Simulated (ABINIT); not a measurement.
# In2S3 (R-3c): G0W0 with ABINIT, start to end, part 2 of 3

Aim: the G0W0 gap of In2S3 (R-3c) on PBEsol, step by step.

ABINIT 10.8.3; PBEsol and many-body steps on it, plane waves. Known limits of the many-body steps: not at the basis limit; mesh may overstate the screening; no spin-orbit coupling; coarse k mesh.

So far. Step 2 (Ground state): The gap is indirect, with the least direct gap 0.22 eV higher.

## Step 3: Bands along the symmetry lines

Level of this step: DFT, PBEsol, plane waves, norm-conserving pseudopotentials (ABINIT).

Levels along a band path, at the cheap level, show where the edges lie and whether the meshes to come will hold them.

run.abi reads:

```
acell 3*1.0 Angstrom
rprim 
  3.280500000020 1.893997558088 5.856666666700
  -3.280500000020 1.893997558088 5.856666666700
  0.000000000000 -3.787995116177 5.856666666700
ntypat 2
znucl 49 16
natom 10
typat 1 1 1 1 2 2 2 2 2 2
xred 
  0.355000000000 0.355000000000 0.355000000000
  0.145000000000 0.145000000000 0.145000000000
  0.645000000000 0.645000000000 0.645000000000
  0.855000000000 0.855000000000 0.855000000000
  0.560000000000 0.940000000000 0.250000000000
  0.250000000000 0.560000000000 0.940000000000
  0.940000000000 0.250000000000 0.560000000000
  0.440000000000 0.060000000000 0.750000000000
  0.750000000000 0.440000000000 0.060000000000
  0.060000000000 0.750000000000 0.440000000000
pp_dirpath "pseudos"
pseudos "In.upf, S.upf"
ecut 33
iscf -2
irdden 1
kptopt 0
nkpt 31
kpt 
  0.00000000 0.00000000 0.00000000
  0.12500000 0.12500000 0.12500000
  0.25000000 0.25000000 0.25000000
  0.37500000 0.37500000 0.37500000
  0.50000000 0.50000000 0.50000000
  0.56590297 0.43409703 0.50000000
  0.63180593 0.36819407 0.50000000
  0.69770889 0.30229111 0.50000000
  0.76361186 0.23638814 0.50000000
  0.50000000 -0.23638814 0.23638814
  0.50000000 -0.17729111 0.17729111
  0.50000000 -0.11819407 0.11819407
  0.50000000 -0.05909703 0.05909703
  0.50000000 0.00000000 0.00000000
  0.37500000 0.00000000 0.00000000
  0.25000000 0.00000000 0.00000000
  0.12500000 0.00000000 0.00000000
  0.00000000 0.00000000 0.00000000
  0.09204852 -0.09204852 0.00000000
  0.18409703 -0.18409703 0.00000000
  0.27614555 -0.27614555 0.00000000
  0.36819407 -0.36819407 0.00000000
  0.63180593 0.00000000 0.36819407
  0.59885445 0.00000000 0.40114555
  0.56590297 0.00000000 0.43409703
  0.53295148 0.00000000 0.46704852
  0.50000000 0.00000000 0.50000000
  0.37500000 0.00000000 0.37500000
  0.25000000 0.00000000 0.25000000
  0.12500000 0.00000000 0.12500000
  0.00000000 0.00000000 0.00000000
istwfk *1
nband 67
nbdbuf 2
tolwfr 1e-08
nstep 40
prtwf 0
prtvol 0
indata_prefix "in"
outdata_prefix "out"
tmpdata_prefix "tmp"
```

Launch:

```
OMP_NUM_THREADS=1 mpirun -n 8 abinit run.abi > log
```

Numbers of over 12 decimals in the logs are rounded to 6 here.

The program printed:

```text
.Version 10.8.3 of ABINIT. v10.8.2 released Aug 2026.

 Symmetries : space group R-3 c (#167); Bravais hR (rhombohedral)
[... echo of the input left out ...]
== DATASET  1 ==================================================================
-   mpi_nproc: 8, omp_nthreads: 1 (-1 if OMP is not activated)

--- !DatasetInfo
iteration_state: {dtset: 1, }
dimensions: {natom: 10, nkpt: 31, mband: 67, nsppol: 1, nspinor: 1, nspden: 1, mpw: 13378, }
cutoff_energies: {ecut:  33.0, pawecutdg:  -1.0, }
electrons: {nelect:   1.20000000E+02, charge:   0.00000000E+00, occopt:   1.00000000E+00, tsmear:   1.00000000E-02, }

 Real(R)+Recip(G) space primitive vectors, cartesian coordinates (Bohr,Bohr^-1):
 R(1)=  6.1992466  3.5791367 11.0674960  G(1)=  0.0806550  0.0465662  0.0301182
 R(2)= -6.1992466  3.5791367 11.0674960  G(2)= -0.0806550  0.0465662  0.0301182
 R(3)=  0.0000000 -7.1582733 11.0674960  G(3)=  0.0000000 -0.0931323  0.0301182
 Unit cell volume ucvol=  1.4733903E+03 bohr^3
 Angles (23,13,12)=  5.61112126E+01  5.61112126E+01  5.61112126E+01 degrees

 getcut: wavevector=  0.0000  0.0000  0.0000  ngfft=  72  72  72
         ecut(hartree)=     33.000   => boxcut(ratio)=   2.11239

--- Pseudopotential description ------------------------------------------------
- In Generated using ONCVPSP code by D. R. Hamann
- 49.00000  21.00000  180301                  znucl, zion, pspdat
12 -116133 2 -1 1940                          pspcod,pspxc,lmax,lloc,mmax
     nproj     2     2     2
  pspatm : epsatm=   33.81349078
         --- l  ekb(1:nproj) -->
             0    8.412439   -0.554044
             1    2.468690   -1.179092
             2   -3.342873   -0.954507
 pspatm: atomic psp has been read  and splines computed

- S Generated using ONCVPSP code by D. R. Hamann
- 16.00000   6.00000  180301                  znucl, zion, pspdat
12 -116133 2 -1 1146                          pspcod,pspxc,lmax,lloc,mmax
     nproj     2     2     2
  pspatm : epsatm=    8.71840686
         --- l  ekb(1:nproj) -->
[...]
pspatm: atomic psp has been read  and splines computed

--------------------------------------------------------------------------------

================================================================================
 prteigrs : about to open file out_EIG
 Non-SCF case, kpt    1 (  0.00000  0.00000  0.00000), residuals and eigenvalues=
  4.96E-09  6.13E-09  4.38E-09  3.40E-09  7.69E-09  1.63E-09  5.61E-09  7.04E-09
  2.00E-09  5.17E-09  1.60E-09  5.02E-09  1.97E-09  6.83E-09  1.70E-09  7.40E-09
  5.35E-09  5.22E-09  2.13E-09  2.59E-09  7.22E-09  7.37E-09  5.40E-09  7.41E-09
[...]
-4.0324E+00 -4.0323E+00 -4.0323E+00 -4.0323E+00 -2.5082E+00 -2.5082E+00
 -2.5082E+00 -2.5082E+00 -2.5078E+00 -2.5078E+00 -2.5078E+00 -2.5078E+00
 -2.5077E+00 -2.5077E+00 -2.5077E+00 -2.5077E+00 -3.4647E-01 -3.4647E-01
[...]
3.6926E-01
[...]
1.5636E-01  1.6239E-01  1.6239E-01  1.6292E-01  1.6660E-01  1.6660E-01
  1.9223E-01  2.5720E-01  2.8985E-01  3.5348E-01  3.5348E-01  3.6740E-01
  3.6926E-01

--- !ResultsGS
iteration_state: {dtset: 1, }
comment   : Summary of ground state results
lattice_vectors:
- [  6.1992466,   3.5791367,  11.0674960, ]
- [ -6.1992466,   3.5791367,  11.0674960, ]
- [  0.0000000,  -7.1582733,  11.0674960, ]
lattice_lengths: [  13.18068,   13.18068,   13.18068, ]
lattice_angles: [ 56.111,  56.111,  56.111, ] # degrees, (23, 13, 12)
lattice_volume:   1.4733903E+03
convergence: {deltae:  0.000E+00, res2:  0.000E+00, residm:  9.991E-09, diffor:  0.000E+00, }
etotal    :  -8.63433535E+02
entropy   :   0.00000000E+00
fermie    :   1.74541597E-01
cartesian_stress_tensor: null
pressure_GPa: null
xred      :
- [  3.5500E-01,   3.5500E-01,   3.5500E-01, In]
- [  1.4500E-01,   1.4500E-01,   1.4500E-01, In]
- [  6.4500E-01,   6.4500E-01,   6.4500E-01, In]
- [  8.5500E-01,   8.5500E-01,   8.5500E-01, In]
- [  5.6000E-01,   9.4000E-01,   2.5000E-01,  S]
- [  2.5000E-01,   5.6000E-01,   9.4000E-01,  S]
- [  9.4000E-01,   2.5000E-01,   5.6000E-01,  S]
- [  4.4000E-01,   6.0000E-02,   7.5000E-01,  S]
- [  7.5000E-01,   4.4000E-01,   6.0000E-02,  S]
- [  6.0000E-02,   7.5000E-01,   4.4000E-01,  S]
cartesian_forces: null
force_length_stats: {min: null, max: null, mean: null, }

 Integrated electronic density in atomic spheres:
 ------------------------------------------------
 Atom  Sphere_radius  Integrated_density
[...]
================================================================================

 ----iterations are completed or convergence reached----

 Mean square residual over all n,k,spin=   49.207E-10; max=  99.915E-10
 reduced coordinates (array xred) for   10 atoms
[...]
cartesian coordinates (angstrom) at end:
    1      0.000000    -3.6e-13     6.237350
    2     -0.000000    -1.5e-13     2.547650
    3      0.000000    -6.5e-13    11.332650
[...]
9      1.016955     2.026577     7.320833
   10     -2.263545    -0.132580     7.320833
 length scales=  1.889726125908  1.889726125908  1.889726125908 bohr
              =  1.000000000000  1.000000000000  1.000000000000 angstroms
 prteigrs : about to open file out_EIG
 Eigenvalues (hartree) for nkpt=  31  k points:
 kpt#   1, nband= 67, wtk=  1.00000, kpt=  0.0000  0.0000  0.0000 (reduced coord)
[...]
kpt#   2, nband= 67, wtk=  1.00000, kpt=  0.1250  0.1250  0.1250 (reduced coord)
[...]
kpt#   3, nband= 67, wtk=  1.00000, kpt=  0.2500  0.2500  0.2500 (reduced coord)
[...]
kpt#  30, nband= 67, wtk=  1.00000, kpt=  0.1250  0.0000  0.1250 (reduced coord)
[...]
0.35500    0.35515    0.36635
 kpt#  31, nband= 67, wtk=  1.00000, kpt=  0.0000  0.0000  0.0000 (reduced coord)
[...]
0.06267    0.06267    0.06772    0.13388    0.13388    0.15636    0.15636    0.16239
   0.16239    0.16292    0.16660    0.16660    0.19223    0.25720    0.28985    0.35348
   0.35348    0.36740    0.36926

== END DATASET(S) ==============================================================
================================================================================

 -outvars: echo values of variables after computation  --------
            nband          67
             nkpt          31
          spgroup         167
 [... the other variables as echoed above ...]

 Calculation completed.
```

It took 90 s on 8 MPI ranks of AMD EPYC 9R45, shared host; peak memory 1.3 GiB.

This step gave:

```
gap                        : 0.4618 eV
k of the valence top       : 0.1841, -0.1841, 0
k of the conduction bottom : 0, 0, 0
least direct gap           : 0.6974 eV
```

The gap is 0.462 eV, −0.020 eV from the run before at this level.

The electronic bands at the labelled points (eV, zero at the top of the highest filled band):

```csv
point,band 57,band 58,band 59,band 60,band 61,band 62,band 63,band 64
Γ,-0.35,-0.34,-0.24,-0.24,0.46,2.23,3.12,4.85
halfway,-0.40,-0.40,-0.23,-0.23,1.61,2.29,2.95,4.48
T,-0.33,-0.33,-0.33,-0.33,2.03,2.03,3.50,3.50
halfway,-0.82,-0.82,-0.46,-0.46,2.33,2.33,3.67,3.67
H2,-0.60,-0.60,-0.37,-0.37,2.41,2.41,3.07,3.07
jump to H0,-0.60,-0.60,-0.37,-0.37,2.41,2.41,3.07,3.07
halfway,-0.57,-0.57,-0.26,-0.26,2.23,2.23,2.96,2.96
L,-0.97,-0.97,-0.16,-0.16,2.24,2.24,3.13,3.13
halfway,-0.57,-0.56,-0.20,-0.02,1.97,2.20,3.29,4.17
Γ,-0.35,-0.34,-0.24,-0.24,0.46,2.23,3.12,4.85
halfway,-0.62,-0.22,-0.19,0.00,2.14,2.27,3.36,3.66
S0,-0.62,-0.52,-0.48,-0.20,2.27,2.50,2.74,3.11
jump to S2,-0.62,-0.52,-0.48,-0.20,2.27,2.50,2.74,3.11
halfway,-0.83,-0.62,-0.28,-0.19,2.56,2.67,3.03,3.03
F,-0.92,-0.65,-0.21,-0.18,2.58,2.87,2.89,3.41
halfway,-0.61,-0.55,-0.32,-0.20,2.01,2.49,3.40,4.09
Γ,-0.35,-0.34,-0.24,-0.24,0.46,2.23,3.12,4.85
```

## Step 4: Empty states on the mesh, 2×2×2 mesh, 203 bands

The sums over transitions need many empty states on a uniform mesh; this step solves for them.

run.abi reads:

```
acell 3*1.0 Angstrom
rprim 
  3.280500000020 1.893997558088 5.856666666700
  -3.280500000020 1.893997558088 5.856666666700
  0.000000000000 -3.787995116177 5.856666666700
ntypat 2
znucl 49 16
natom 10
typat 1 1 1 1 2 2 2 2 2 2
xred 
  0.355000000000 0.355000000000 0.355000000000
  0.145000000000 0.145000000000 0.145000000000
  0.645000000000 0.645000000000 0.645000000000
  0.855000000000 0.855000000000 0.855000000000
  0.560000000000 0.940000000000 0.250000000000
  0.250000000000 0.560000000000 0.940000000000
  0.940000000000 0.250000000000 0.560000000000
  0.440000000000 0.060000000000 0.750000000000
  0.750000000000 0.440000000000 0.060000000000
  0.060000000000 0.750000000000 0.440000000000
pp_dirpath "pseudos"
pseudos "In.upf, S.upf"
ecut 33
ngkpt 2 2 2
nshiftk 1
shiftk 0 0 0
kptopt 1
chksymbreak 0
iscf -2
irdden 1
istwfk *1
nband 203
nbdbuf 18
tolwfr 1e-09
nstep 60
prtvol 0
indata_prefix "in"
outdata_prefix "out"
tmpdata_prefix "tmp"
```

The program printed:

```text
.Version 10.8.3 of ABINIT. v10.8.2 released Aug 2026.

 Symmetries : space group R-3 c (#167); Bravais hR (rhombohedral)
[... echo of the input left out ...]
== DATASET  1 ==================================================================
-   mpi_nproc: 8, omp_nthreads: 1 (-1 if OMP is not activated)
-    --> not optimal distribution: autoparal keyword recommended in input file <--

--- !DatasetInfo
iteration_state: {dtset: 1, }
dimensions: {natom: 10, nkpt: 4, mband: 203, nsppol: 1, nspinor: 1, nspden: 1, mpw: 13350, }
cutoff_energies: {ecut:  33.0, pawecutdg:  -1.0, }
electrons: {nelect:   1.20000000E+02, charge:   0.00000000E+00, occopt:   1.00000000E+00, tsmear:   1.00000000E-02, }

 Real(R)+Recip(G) space primitive vectors, cartesian coordinates (Bohr,Bohr^-1):
 R(1)=  6.1992466  3.5791367 11.0674960  G(1)=  0.0806550  0.0465662  0.0301182
 R(2)= -6.1992466  3.5791367 11.0674960  G(2)= -0.0806550  0.0465662  0.0301182
 R(3)=  0.0000000 -7.1582733 11.0674960  G(3)=  0.0000000 -0.0931323  0.0301182
 Unit cell volume ucvol=  1.4733903E+03 bohr^3
 Angles (23,13,12)=  5.61112126E+01  5.61112126E+01  5.61112126E+01 degrees

 getcut: wavevector=  0.0000  0.0000  0.0000  ngfft=  72  72  72
         ecut(hartree)=     33.000   => boxcut(ratio)=   2.11239

--- Pseudopotential description ------------------------------------------------
- In Generated using ONCVPSP code by D. R. Hamann
- 49.00000  21.00000  180301                  znucl, zion, pspdat
12 -116133 2 -1 1940                          pspcod,pspxc,lmax,lloc,mmax
     nproj     2     2     2
  pspatm : epsatm=   33.81349078
         --- l  ekb(1:nproj) -->
             0    8.412439   -0.554044
             1    2.468690   -1.179092
             2   -3.342873   -0.954507
 pspatm: atomic psp has been read  and splines computed

- S Generated using ONCVPSP code by D. R. Hamann
- 16.00000   6.00000  180301                  znucl, zion, pspdat
12 -116133 2 -1 1146                          pspcod,pspxc,lmax,lloc,mmax
     nproj     2     2     2
  pspatm : epsatm=    8.71840686
         --- l  ekb(1:nproj) -->
[...]
pspatm: atomic psp has been read  and splines computed

--------------------------------------------------------------------------------

================================================================================
 prteigrs : about to open file out_EIG
 Non-SCF case, kpt    1 (  0.00000  0.00000  0.00000), residuals and eigenvalues=
  3.69E-10  4.23E-10  4.98E-10  4.25E-10  5.98E-10  5.11E-10  8.15E-10  5.85E-10
  2.15E-10  6.01E-10  1.92E-10  6.67E-10  4.66E-10  9.56E-10  1.82E-10  8.84E-10
  4.26E-10  5.02E-10  2.77E-10  5.77E-10  1.37E-10  3.24E-10  2.03E-10  3.12E-10
[...]
-4.0324E+00 -4.0323E+00 -4.0323E+00 -4.0323E+00 -2.5082E+00 -2.5082E+00
 -2.5082E+00 -2.5082E+00 -2.5078E+00 -2.5078E+00 -2.5078E+00 -2.5078E+00
 -2.5077E+00 -2.5077E+00 -2.5077E+00 -2.5077E+00 -3.4647E-01 -3.4647E-01
[...]
1.4380E+00  1.4459E+00  1.4634E+00  1.4638E+00  1.4638E+00  1.4659E+00
  1.4786E+00  1.4786E+00  1.4940E+00  1.4994E+00  1.4994E+00  1.5136E+00
  1.5139E+00  1.5141E+00  1.5283E+00  1.5303E+00  1.5439E+00
 prteigrs : prtvol=0 or 1, do not print more k-points.

--- !ResultsGS
iteration_state: {dtset: 1, }
comment   : Summary of ground state results
lattice_vectors:
- [  6.1992466,   3.5791367,  11.0674960, ]
- [ -6.1992466,   3.5791367,  11.0674960, ]
- [  0.0000000,  -7.1582733,  11.0674960, ]
lattice_lengths: [  13.18068,   13.18068,   13.18068, ]
lattice_angles: [ 56.111,  56.111,  56.111, ] # degrees, (23, 13, 12)
lattice_volume:   1.4733903E+03
convergence: {deltae:  0.000E+00, res2:  0.000E+00, residm:  9.964E-10, diffor:  0.000E+00, }
etotal    :  -8.63433535E+02
entropy   :   0.00000000E+00
fermie    :   1.74541597E-01
cartesian_stress_tensor: null
pressure_GPa: null
xred      :
- [  3.5500E-01,   3.5500E-01,   3.5500E-01, In]
- [  1.4500E-01,   1.4500E-01,   1.4500E-01, In]
- [  6.4500E-01,   6.4500E-01,   6.4500E-01, In]
- [  8.5500E-01,   8.5500E-01,   8.5500E-01, In]
- [  5.6000E-01,   9.4000E-01,   2.5000E-01,  S]
- [  2.5000E-01,   5.6000E-01,   9.4000E-01,  S]
- [  9.4000E-01,   2.5000E-01,   5.6000E-01,  S]
- [  4.4000E-01,   6.0000E-02,   7.5000E-01,  S]
- [  7.5000E-01,   4.4000E-01,   6.0000E-02,  S]
- [  6.0000E-02,   7.5000E-01,   4.4000E-01,  S]
cartesian_forces: null
force_length_stats: {min: null, max: null, mean: null, }

 Integrated electronic density in atomic spheres:
 ------------------------------------------------
 Atom  Sphere_radius  Integrated_density
[...]
================================================================================

 ----iterations are completed or convergence reached----

 Mean square residual over all n,k,spin=   44.369E-11; max=  99.642E-11
 reduced coordinates (array xred) for   10 atoms
[...]
0.060000000000      0.750000000000      0.440000000000

 cartesian coordinates (angstrom) at end:
    1      0.000000    -3.6e-13     6.237350
    2     -0.000000    -1.5e-13     2.547650
    3      0.000000    -6.5e-13    11.332650
[...]
9      1.016955     2.026577     7.320833
   10     -2.263545    -0.132580     7.320833
 length scales=  1.889726125908  1.889726125908  1.889726125908 bohr
              =  1.000000000000  1.000000000000  1.000000000000 angstroms
 prteigrs : about to open file out_EIG
 Eigenvalues (hartree) for nkpt=   4  k points:
 kpt#   1, nband=203, wtk=  0.12500, kpt=  0.0000  0.0000  0.0000 (reduced coord)
[...]
1.40949    1.43801    1.43801    1.44589    1.46342    1.46377    1.46377    1.46592
   1.47861    1.47861    1.49395    1.49940    1.49941    1.51363    1.51388    1.51414
   1.52832    1.53033    1.54386
 prteigrs : prtvol=0 or 1, do not print more k-points.

== END DATASET(S) ==============================================================
================================================================================

 -outvars: echo values of variables after computation  --------
            nband         203
             nkpt           4
          spgroup         167
 [... the other variables as echoed above ...]

 Calculation completed.
```

The job ended after 1.7 min (8 MPI ranks; peak memory 1 GiB; 13 min of CPU time).

This step gave:

```
gap                                                           : 0.6218 eV
k of the valence top                                          : 0.5, 0, 0
k of the conduction bottom                                    : 0, 0, 0
least direct gap                                              : 0.6974 eV
k points computed                                             : 4
lowest point of the top converged band, above the valence top : 33.75 eV
```

On this mesh the gap is 0.622 eV. The earlier step found 0.481 eV, so this mesh misses an edge.

## Step 5: Screening, 2×2×2 mesh, 185 bands, screening to 87.1 eV

The RPA dielectric matrix is built and inverted for each q.

This step: RPA screening on PBEsol, plane waves, norm-conserving pseudopotentials.

Changes to run.abi since step 4:

```diff
@@ -28,10 +28,11 @@
 chksymbreak 0
-iscf -2
-irdden 1
 istwfk *1
-nband 203
-nbdbuf 18
-tolwfr 1e-09
-nstep 60
-prtvol 0
+occopt 1
+irdwfk 1
+optdriver 3
+nband 185
+ecuteps 3.2
+inclvkb 2
+awtr 1
+symchi 1
 indata_prefix "in"
```

The program printed:

```text
.Version 10.8.3 of ABINIT. v10.8.2 released Aug 2026.

 Symmetries : space group R-3 c (#167); Bravais hR (rhombohedral)
[... echo of the input left out ...]
== DATASET  1 ==================================================================
-   mpi_nproc: 8, omp_nthreads: 1 (-1 if OMP is not activated)

--- !DatasetInfo
iteration_state: {dtset: 1, }
dimensions: {natom: 10, nkpt: 4, mband: 185, nsppol: 1, nspinor: 1, nspden: 1, mpw: 13350, }
cutoff_energies: {ecut:  33.0, pawecutdg:  -1.0, }
electrons: {nelect:   1.20000000E+02, charge:   0.00000000E+00, occopt:   1.00000000E+00, tsmear:   1.00000000E-02, }

 SCREENING: Calculation of the susceptibility and dielectric matrices

 Based on a program developped by R.W. Godby, V. Olevano, G. Onida, and L. Reining.
 Incorporated in ABINIT by V. Olevano, G.-M. Rignanese, and M. Torrent.
.Using double precision arithmetic ; gwpc =  8

[... cell and pseudopotentials left out ...]
--------------------------------------------------------------------------------

 ==== K-mesh for the wavefunctions ====
 Number of points in the irreducible wedge :     4
[... list of points left out ...]
 Together with 12 symmetry operations and time-reversal symmetry
 yields     8 points in the full Brillouin Zone.

 ==== Q-mesh for the screening function ====
 Number of points in the irreducible wedge :     4
[... list of points left out ...]
 Together with 12 symmetry operations and time-reversal symmetry
 yields     8 points in the full Brillouin Zone.

 setmesh: FFT mesh size selected  =    48x   48x   48
          total number of points  =       110592

 vcoul_init : cutoff-mode = AUXILIARY_FUNCTION
 q-points for optical limit:   1
     1)      0.000010    0.000020    0.000030

- screening: taking advantage of time-reversal symmetry
- Maximum band index for partially occupied states nbvw = 60
- Remaining bands to be divided among processors   nbcw = 125
- Number of bands treated by each node ~15

 Number of electrons calculated from density =  120.0000; Expected =  120.0000
 average of density, n =  0.081445
 r_s =    1.4311
 omega_plasma =   27.5288 [eV]

 calculating chi0 at frequencies [eV] :
  1    0.000000E+00    0.000000E+00
  2    0.000000E+00    2.752880E+01

--------------------------------------------------------------------------------
  q-point number  1        q = ( 0.000000, 0.000000, 0.000000) [r.l.u.]
--------------------------------------------------------------------------------
[... chi0 elements left out ...]
 For q-point:  0.000010 0.000020 0.000030
  dielectric constant =  41.3187
  dielectric constant without local fields =  43.5634

  Average fulfillment of the sum rule on Im[epsilon] for q-point    1 :     38.35  [%]
[... wings left out ...]
  q-point number  2        q = ( 0.500000, 0.000000, 0.000000) [r.l.u.]
--------------------------------------------------------------------------------
[... chi0 elements left out ...]
  Average fulfillment of the sum rule on Im[epsilon] for q-point    2 :     42.15  [%]

 [... 2 further q-points ...]
```

Run time: 68 s. Hardware: 8 MPI ranks; peak memory 6.4 GiB.

This step gave:

```
ε∞ with local fields, on this mesh, along the program's q direction : 41.32
the same without local fields                                       : 43.56
plasma frequency                                                    : 27.53 eV
plane waves in the screening matrix                                 : 405
```

Local fields lower ε∞ by 5 %. On a Γ-centred mesh this coarse the value itself is usually too large, while a short band sum pulls it down.

(Continued in part 3 of 3.)

[Paths, hosts, dates, memory and timing lines, banners, echoed tables and standing remarks are left out of the program output.]

[Logs are printed without paths, hosts, clocks, repeated set-up lines and the standing remarks that a program may print on its own settings, such as how far it seeks lower states.]

[Runs of the session that timed out or met a known fault of the program may be left out.]

[Hosts, paths, dates, database ids (printed as entryN), source tags and the programs' standing remarks are cut or masked in the printed files.]

[G0W0 gaps are taken among the corrected bands and points alone; a level outside them can change the order at an edge.]

[Where the unnamed code stands beside ABINIT at settings called matched, ABINIT's density can come from a denser mesh and the files from another edition; pairs whose starting gaps differed by over 0.03 eV were left out, so agreement reads better than it is.]
